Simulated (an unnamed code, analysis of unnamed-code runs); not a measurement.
**TaAlO4 (C2/m), nudged elastic band: V_O hop (2.6 Å) (q = +2)**

How high is the barrier when O changes place in TaAlO4 (C2/m)? The case: V_O hop (2.6 Å), charge +2, in a cell of 48 host atoms with 1 O taken out.

Main program and level: unnamed code; plane-wave PAW DFT, LDA; nudged elastic band between two relaxed defect structures at fixed charge in a uniform background.

### 1. Set-up

The cell holds 47 atoms: 8 Ta, 8 Al and 31 O. Its edges and angles: a = 7.420 Å, b = 11.800 Å, c = 12.622 Å, α = 35.2°, β = 95.8°, γ = 78.5°. It derives from TaAlO4 (space group C2/m). Nearest the centre at fractional (0.422, 0.582, 0.578): O26 at 1.28 Å, Al10 at 1.40 Å, Ta3 at 1.77 Å, O17 at 2.31 Å, O20 at 2.31 Å, O44 at 2.41 Å, O41 at 2.41 Å, Al13 at 2.54 Å. The cell carries charge +2.

The cell's shortest repeat is 7.4 Å.

### 2. Relaxation of the start point, charge +2

A barrier is counted from a minimum, so both ends are relaxed first. Small random displacements break the symmetry of the ideal sites, so that the defect can distort if it gains by it. The charge of +2 is set by the electron count, and a uniform background keeps the cell neutral.

The input, qp2.start/input.yaml:

```yaml
crystal:
  lattice:
    - [-1.95138912, 3.74990732, 6.0985647]
    - [10.10038375, 0.0, 6.10059767]
    - [12.05177288, 3.74990732, 0.00203297]
  atoms:
    - { symbol: Ta, position: [0.06302152, 0.16895866, 0.43697848] }
    - { symbol: Ta, position: [0.06302152, 0.16895866, 0.93697848] }
    - { symbol: Ta, position: [0.56302152, 0.66895866, 0.43697848] }
    - { symbol: Ta, position: [0.56302152, 0.66895866, 0.93697848] }
    - { symbol: Ta, position: [0.43697848, 0.33104134, 0.06302152] }
    - { symbol: Ta, position: [0.43697848, 0.33104134, 0.56302152] }
    - { symbol: Ta, position: [0.93697848, 0.83104134, 0.06302152] }
    - { symbol: Ta, position: [0.93697848, 0.83104134, 0.56302152] }
    - { symbol: Al, position: [0.31007227, 0.51089678, 0.18992773] }
    - { symbol: Al, position: [0.31007227, 0.51089678, 0.68992773] }
    - { symbol: Al, position: [0.81007227, 0.01089678, 0.18992773] }
    - { symbol: Al, position: [0.81007227, 0.01089678, 0.68992773] }
    - { symbol: Al, position: [0.18992773, 0.98910322, 0.31007227] }
    - { symbol: Al, position: [0.18992773, 0.98910322, 0.81007227] }
    - { symbol: Al, position: [0.68992773, 0.48910322, 0.31007227] }
    - { symbol: Al, position: [0.68992773, 0.48910322, 0.81007227] }
    - { symbol: O, position: [0.27995597, 0.92200693, 0.22004403] }
    - { symbol: O, position: [0.27995597, 0.92200693, 0.72004403] }
    - { symbol: O, position: [0.77995597, 0.42200693, 0.22004403] }
    - { symbol: O, position: [0.77995597, 0.42200693, 0.72004403] }
    - { symbol: O, position: [0.22004403, 0.57799307, 0.27995597] }
    - { symbol: O, position: [0.22004403, 0.57799307, 0.77995597] }
    - { symbol: O, position: [0.72004403, 0.07799307, 0.27995597] }
    - { symbol: O, position: [0.72004403, 0.07799307, 0.77995597] }
    - { symbol: O, position: [0.40410017, 0.46192015, 0.09589983] }
    - { symbol: O, position: [0.40410017, 0.46192015, 0.59589983] }
    - { symbol: O, position: [0.90410017, 0.96192015, 0.09589983] }
    - { symbol: O, position: [0.90410017, 0.96192015, 0.59589983] }
    - { symbol: O, position: [0.09589983, 0.03807985, 0.40410017] }
    - { symbol: O, position: [0.09589983, 0.03807985, 0.90410017] }
    - { symbol: O, position: [0.59589983, 0.53807985, 0.40410017] }
    - { symbol: O, position: [0.59589983, 0.53807985, 0.90410017] }
    - { symbol: O, position: [0.30752488, 0.16616639, 0.19247512] }
    - { symbol: O, position: [0.30752488, 0.16616639, 0.69247512] }
    - { symbol: O, position: [0.80752488, 0.66616639, 0.19247512] }
    - { symbol: O, position: [0.80752488, 0.66616639, 0.69247512] }
    - { symbol: O, position: [0.19247512, 0.33383361, 0.30752488] }
    - { symbol: O, position: [0.19247512, 0.33383361, 0.80752488] }
    - { symbol: O, position: [0.69247512, 0.83383361, 0.30752488] }
    - { symbol: O, position: [0.69247512, 0.83383361, 0.80752488] }
    - { symbol: O, position: [0.06023121, 0.79760417, 0.43976879] }
    - { symbol: O, position: [0.06023121, 0.79760417, 0.93976879] }
    - { symbol: O, position: [0.56023121, 0.29760417, 0.43976879] }
    - { symbol: O, position: [0.56023121, 0.29760417, 0.93976879] }
    - { symbol: O, position: [0.43976879, 0.70239583, 0.06023121] }
    - { symbol: O, position: [0.93976879, 0.20239583, 0.06023121] }
    - { symbol: O, position: [0.93976879, 0.20239583, 0.56023121] }
total_charge: 2
basis:
  ecutwfc: 420
  xc_grid: 2
hamiltonian:
  xc: lda
kpoints:
  mp_grid: { grid: [1, 1, 1] }
scf:
  occupations: { method: fixed }
  max_iter: 60
output:
  forces: true
relax:
  f_tol: 0.015
  max_steps: 70
  random_displacement: { amplitude: 0.03, seed: 578 }
```

Started as:

```
$ dft run input.yaml --threads 4 --pin off --max-ram 7536MiB --backend cpu --events-out ev --progress --plain --runs-dir out
```

Numbers of over 12 decimals in the logs are rounded to 6 here.

Output:

```text
[... repeated set-up lines and file paths are left out, and long positions are rounded to six places ...]
The last accepted step is kept in <dir> (removed where the run ends without a failure and the disk answers)
Engine: dft, x86_64-unknown-linux-gnu
Pseudopotentials: kind: paw
Pseudopotential: Ta, paw, valence charge 13, recommended cutoff 420 eV (normal), Ta.paw
Pseudopotential: Al, paw, valence charge 3, recommended cutoff 420 eV (normal), Al.paw
Pseudopotential: O, paw, valence charge 6, recommended cutoff 420 eV (normal), O.paw
Functional definition: SPW92
  exchange = slater_x
  correlation = pw_c
Crystal: 47 atoms, lattice volume = 551.255 Å³
Basis set: ecut = 420 eV, 10815 PW (Γ), exchange–correlation on 100×160×180 points (8 copies of the dense FFT grid, shifted against one another)
Bands: 203, of which v1, the nominal top of the filled ones, is band 156 counted from 1 (155 counted from 0)
Symmetry: 1 space group operations
k-points: 1
Non-local potential: Ta, projectors of the file, l = 0: 3, l = 1: 2, l = 2: 2, l = 3: 1
Non-local potential: Al, projectors of the file, l = 0: 2, l = 1: 2, l = 2: 1
Non-local potential: O, projectors of the file, l = 0: 2, l = 1: 2, l = 2: 1
PAW form: soft (Blöchl's): semilocal exchange-correlation on the pseudo side does not see the compensation charge
PAW frozen core: Ta, regenerated for the run's functional, and the local potential with it (the file was generated under x = pbe(κ = 0.804, μ = 0.219515), c = pbe(β = 0.066725))
PAW frozen core: Al, regenerated for the run's functional, and the local potential with it (the file was generated under x = pbe(κ = 0.804, μ = 0.219515), c = pbe(β = 0.066725))
PAW frozen core: O, regenerated for the run's functional, and the local potential with it (the file was generated under x = pbe(κ = 0.804, μ = 0.219515), c = pbe(β = 0.066725))
PAW one-centre angular grid: Ta, 590 points (default); XC on 64 Gauss nodes
PAW one-centre angular grid: Al, 110 points (default); XC on 64 Gauss nodes
PAW one-centre angular grid: O, 110 points (default); XC on 64 Gauss nodes
Initial density: superposition of atomic densities (neutral atoms scaled as one to the charged cell's electrons: chi_scale 0, normalization atom), corrected by the library's trained network
Initial wavefunctions: pseudopotential atomic-orbital guess
Functional: x = slater, c = lda
SCF iter   1: F=—  HF=-98855.875077 eV  |F-HF|=—  |Δ(HF+E_count)|=         —  Δρ=1.83e-2  dr2=6.94e0  ethr=1.77e-3  ⟨swp⟩=6.0  Hψ=740  notcnv=0  defer=45
preconditioner: auto → Resta (q_TF=auto, 2.481 Å⁻¹)  ε∞=4.8  [insulator: Δε(μ)=2.065 eV  Ē_g=12.838 eV  n_scr=128 (ndim 8)  ℏωp=24.9 eV  f_vac=0.095  ε∞_Penn≈4.8]
SCF iter   2: F=—  HF=-98854.346336 eV  |F-HF|=—  |Δ(HF+E_count)|=    1.53e0  Δρ=1.05e-2  dr2=1.81e0  ethr=1.77e-3  ⟨swp⟩=3.0  Hψ=217  notcnv=0  defer=43
SCF iter   3: F=—  HF=-98853.919034 eV  |F-HF|=—  |Δ(HF+E_count)|=   4.27e-1  Δρ=1.02e-2  dr2=5.45e-1  ethr=5.80e-4  ⟨swp⟩=3.0  Hψ=525  notcnv=0  defer=41
automatic band count: iteration 3 solves 200 bands in place of 203: the levels show a gap, and the empty bands left out lie too high to hold charge; the band table lists the bands solved (type scf.n_extra_bands for more)
SCF iter   4: F=—  HF=-98853.792619 eV  |F-HF|=—  |Δ(HF+E_count)|=   1.26e-1  Δρ=2.10e-3  dr2=3.47e-2  ethr=1.75e-4  ⟨swp⟩=2.0  Hψ=271  notcnv=0  defer=42
SCF iter   5: F=—  HF=-98853.788296 eV  |F-HF|=—  |Δ(HF+E_count)|=   4.32e-3  Δρ=1.75e-3  dr2=2.31e-2  ethr=1.11e-5  ⟨swp⟩=3.0  Hψ=312  notcnv=0  defer=42
SCF iter   6: F=—  HF=-98853.784113 eV  |F-HF|=—  |Δ(HF+E_count)|=   4.18e-3  Δρ=3.99e-4  dr2=1.25e-3  ethr=7.39e-6  ⟨swp⟩=2.0  Hψ=252  notcnv=0  defer=42
SCF iter   7: F=—  HF=-98853.784105 eV  |F-HF|=—  |Δ(HF+E_count)|=   8.30e-6  Δρ=2.24e-4  dr2=3.47e-4  ethr=4.00e-7  ⟨swp⟩=2.0  Hψ=314  notcnv=0  defer=42
SCF iter   8: F=—  HF=-98853.784067 eV  |F-HF|=—  |Δ(HF+E_count)|=   3.74e-5  Δρ=1.01e-4  dr2=7.36e-5  ethr=1.11e-7  ⟨swp⟩=2.0  Hψ=280  notcnv=0  defer=42
SCF iter   9: F=—  HF=-98853.784065 eV  |F-HF|=—  |Δ(HF+E_count)|=   2.43e-6  Δρ=4.41e-5  dr2=2.02e-5  ethr=2.36e-8  ⟨swp⟩=2.0  Hψ=280  notcnv=0  defer=42
SCF iter  10: F=-98853.784063 eV  HF=-98853.784063 eV  |F-HF|=1.97e-7  |Δ(HF+E_count)|=   1.87e-6  Δρ=1.62e-5  dr2=1.86e-6  ethr=1.80e-9  ⟨swp⟩=4.0  Hψ=630  notcnv=0
SCF 1 converged in 10 iterations: F = -98853.784063 eV  dr2 = 1.86e-6
  greatest PAW one-centre occupation: 1.000 electrons in one spin orbital (limit 2), on the Ta atom at site 2 (counted from 0), in its partial waves of l = 0
relax step   1: F+E_penalty+E_count = -98853.78406280 eV  Δ(F+E_penalty+E_count) = +0.000e0 eV  max|allowed force component| = 5.392e0 eV/Å  Δτ_max = 0.0000 Å  (10 SCF iters, dr2 threshold 5.63e-6 eV, accepted)
[... the SCF cycles and remarks between the steps are left out from here to the last step ...]
relax step   2: F+E_penalty+E_count = -98856.50379036 eV  Δ(F+E_penalty+E_count) = -2.720e0 eV  max|allowed force component| = 2.245e0 eV/Å  Δτ_max = 0.1851 Å  (7 SCF iters, dr2 threshold 1.00e-4 eV, accepted)
relax step   3: F+E_penalty+E_count = -98856.86432969 eV  Δ(F+E_penalty+E_count) = -3.605e-1 eV  max|allowed force component| = 1.730e0 eV/Å  Δτ_max = 0.2000 Å  (8 SCF iters, dr2 threshold 1.00e-4 eV, accepted)
relax step   4: F+E_penalty+E_count = -98856.95199595 eV  Δ(F+E_penalty+E_count) = -8.767e-2 eV  max|allowed force component| = 8.589e-1 eV/Å  Δτ_max = 0.2000 Å  (7 SCF iters, dr2 threshold 1.00e-4 eV, accepted)
relax step   5: F+E_penalty+E_count = -98857.23036504 eV  Δ(F+E_penalty+E_count) = -2.784e-1 eV  max|allowed force component| = 4.382e-1 eV/Å  Δτ_max = 0.2000 Å  (7 SCF iters, dr2 threshold 1.00e-4 eV, accepted)
relax step   6: F+E_penalty+E_count = -98857.28134503 eV  Δ(F+E_penalty+E_count) = -5.098e-2 eV  max|allowed force component| = 1.558e-1 eV/Å  Δτ_max = 0.0667 Å  (6 SCF iters, dr2 threshold 4.73e-5 eV, accepted)
relax step   7: F+E_penalty+E_count = -98857.28748572 eV  Δ(F+E_penalty+E_count) = -6.141e-3 eV  max|allowed force component| = 3.356e-2 eV/Å  Δτ_max = 0.0269 Å  (6 SCF iters, dr2 threshold 3.06e-6 eV, accepted)
relax step   8: F+E_penalty+E_count = -98857.28786468 eV  Δ(F+E_penalty+E_count) = -3.790e-4 eV  max|allowed force component| = 2.945e-2 eV/Å  Δτ_max = 0.0047 Å  (6 SCF iters, accepted)
relax step   9: F+E_penalty+E_count = -98857.28800593 eV  Δ(F+E_penalty+E_count) = -1.413e-4 eV  max|allowed force component| = 1.645e-2 eV/Å  Δτ_max = 0.0017 Å  (6 SCF iters, accepted)
SCF iter   1: F=—  HF=-98857.288026 eV  |F-HF|=—  |Δ(HF+E_count)|=         —  Δρ=1.24e-4  dr2=6.68e-5  ethr=4.42e-7  ⟨swp⟩=2.0  Hψ=342  notcnv=0  defer=42
automatic band count: iteration 1 solves 200 bands in place of 203: the levels show a gap, and the empty bands left out lie too high to hold charge; the band table lists the bands solved (type scf.n_extra_bands for more)
SCF iter   2: F=—  HF=-98857.288026 eV  |F-HF|=—  |Δ(HF+E_count)|=   8.88e-8  Δρ=6.61e-5  dr2=2.05e-5  ethr=2.14e-8  ⟨swp⟩=2.0  Hψ=227  notcnv=0  defer=40
SCF iter   3: F=—  HF=-98857.288020 eV  |F-HF|=—  |Δ(HF+E_count)|=   6.08e-6  Δρ=3.33e-5  dr2=5.27e-6  ethr=6.56e-9  ⟨swp⟩=2.0  Hψ=298  notcnv=0  defer=40
SCF iter   4: F=—  HF=-98857.288019 eV  |F-HF|=—  |Δ(HF+E_count)|=   1.09e-6  Δρ=6.47e-6  dr2=2.04e-7  ethr=1.69e-9  ⟨swp⟩=2.0  Hψ=278  notcnv=0  defer=40
SCF iter   5: F=-98857.288019 eV  HF=-98857.288019 eV  |F-HF|=2.79e-8  |Δ(HF+E_count)|=   2.57e-8  Δρ=2.81e-6  dr2=4.04e-8  ethr=3.21e-11  ⟨swp⟩=4.0  Hψ=637  notcnv=0
SCF 10 converged in 5 iterations: F = -98857.288019 eV  dr2 = 4.04e-8
relax step  10: F+E_penalty+E_count = -98857.28801918 eV  Δ(F+E_penalty+E_count) = -1.325e-5 eV  max|allowed force component| = 5.621e-3 eV/Å  Δτ_max = 0.0038 Å  (5 SCF iters, accepted)
SCF converged after 5 iterations
Free energy (F): -98857.288019 eV
Harris-Foulkes:  -98857.288019 eV  (|F-HF|=2.79e-8)
Internal energy: -98857.288019 eV  (E = F + TS)
E sigma→0 (E₀):  -98857.288019 eV
Fermi energy:    6.574032 eV
--- Per-component energies (eV) ---
  E_band       = -2166.996350
  E_kinetic    = 8539.506700
  E_local      = -21802.843218  (includes V_loc(G=0)·N_el)
  E_nonlocal   = 1794.210183
  E_hartree    = 8088.578354
  E_xc         = -4282.976246
  E_vxc        = -4739.105748  (∫ρ·V_xc dr)
  E_paw        = -73314.656818  (= ΣΔE_a)
  E_vpaw       = -2136.001145  (= ΣTr[D̂ρ^β])
  E_aug_tail   = 0.079689  (compensation charges beyond the density's cutoff)
  E_ewald      = -17884.708183
  E_core_change = 5.521521  (= ΣΔE_core)
  E_smearing   = -0.000000  (= −TS)
  E_closure    = 0.000000  (closes the sum)
  E_deformation_potential = 32.672188  (in the stress; not in F)
  Σ components = -98857.288019   (vs F -98857.288019, Δ=0.00e0)
--- Forces (eV/Å), atoms counted from 1 ---
  atom   1  Ta    -0.00107821     0.00247545     0.00214661
  atom   2  Ta    -0.00311770    -0.00406084    -0.00217379
  atom   3  Ta    -0.00331124    -0.00110223    -0.00561941
  [... 6 atoms left out ...]
  atom  10  Al    -0.00170849    -0.00239396    -0.00054450
  [... 2 atoms left out ...]
  atom  13  Al    -0.00045066    -0.00062001    -0.00246249
  [... 2 atoms left out ...]
  atom  16  Al     0.00064765    -0.00018840    -0.00138439
  atom  17  O      0.00069183     0.00040796     0.00050691
  [... 2 atoms left out ...]
  atom  20  O     -0.00024163     0.00151822     0.00010051
  [... 5 atoms left out ...]
  atom  26  O      0.00166236     0.00201053    -0.00089837
  [... 4 atoms left out ...]
  atom  31  O      0.00123143     0.00061639     0.00052521
  [... 9 atoms left out ...]
  atom  41  O      0.00101856     0.00034777     0.00183073
  [... 2 atoms left out ...]
  atom  44  O     -0.00345054     0.00087316    -0.00171646
  [... 3 atoms left out ...]
  max |Σ_I F_I| component: 7.59e-5 eV/Å
--- Relaxed structure (10 steps of the walk, 10 accepted, 0 SCFs on fresh bases) ---
  F+E_penalty+E_count = -98857.28801918 eV   max|allowed force component| = 5.621e-3 eV/Å
  atoms:
    - { symbol: Ta, position: [0.065151, 0.170408, 0.436978] }
    - { symbol: Ta, position: [0.058259, 0.159790, 0.941743] }
    - { symbol: Ta, position: [0.571142, 0.665844, 0.428825] }
    [... 6 atoms left out ...]
    - { symbol: Al, position: [0.298220, 0.491291, 0.701631] }
    [... 2 atoms left out ...]
    - { symbol: Al, position: [0.167169, 1.022218, 0.284518] }
    [... 2 atoms left out ...]
    - { symbol: Al, position: [0.715307, 0.473996, 0.832704] }
    - { symbol: O, position: [0.288683, 0.920406, 0.226317] }
    [... 2 atoms left out ...]
    - { symbol: O, position: [0.773657, 0.435391, 0.711271] }
    [... 5 atoms left out ...]
    - { symbol: O, position: [0.410751, 0.477912, 0.588975] }
    [... 4 atoms left out ...]
    - { symbol: O, position: [0.602571, 0.540408, 0.397212] }
    [... 9 atoms left out ...]
    - { symbol: O, position: [0.090758, 0.792769, 0.447758] }
    [... 2 atoms left out ...]
    - { symbol: O, position: [0.551955, 0.331771, 0.908839] }
    [... 3 atoms left out ...]
```

Elapsed: 12 s, on 4 threads of AMD EPYC 9R45, shared host; peak memory 0.74 GiB.

The steps of the relaxation:

```csv
step,energy less that of the first step (eV),largest force component (eV/Å)
1,0.0000,5.3918
2,-2.7197,2.2454
3,-3.0803,1.7301
4,-3.1679,0.8589
5,-3.4463,0.4382
6,-3.4973,0.1558
7,-3.5034,0.0336
8,-3.5038,0.0295
9,-3.5039,0.0164
10,-3.5040,0.0056
```

The atoms that moved most (Å, from the sites as typed, ahead of the random displacement, the mean shift of all atoms taken out):

```csv
atom,dx,dy,dz,length
O44,-0.010,-0.146,0.151,0.211
O41,-0.011,0.145,0.150,0.209
O22,0.040,0.000,-0.203,0.207
Al13,0.072,-0.181,0.057,0.202
Al16,0.072,0.181,0.056,0.202
Al10,-0.033,0.000,-0.198,0.201
O36,-0.006,-0.173,-0.016,0.174
O33,-0.005,0.172,-0.016,0.173
```

Neighbours of O26 at the end:

| atom | distance (Å) |
| --- | --- |
| Al10 | 1.816 |
| Ta6 | 1.950 |
| Ta3 | 2.152 |
| O31 | 2.574 |
| O17 | 2.690 |
| O20 | 2.691 |
| O41 | 2.723 |
| O44 | 2.723 |
| O38 | 2.754 |

Numbers from this step:

```yaml
free_energy: -98857.2880 eV
largest_move_from_the_ideal_geometry_of_this_structure_a_common_shift_of_the_far_atoms_taken_out: 0.2143 Å
```

The relaxation gained 3.504 eV and ended with a largest force component of 0.0056 eV/Å.

(Part 1 of 3 ends here.)

[Logs are printed without paths, hosts, clocks, repeated set-up lines and the standing remarks that a program may print on its own settings, such as how far it seeks lower states.]

[Hosts, paths, dates, database ids (printed as entryN), source tags and the programs' standing remarks are cut or masked in the printed files.]
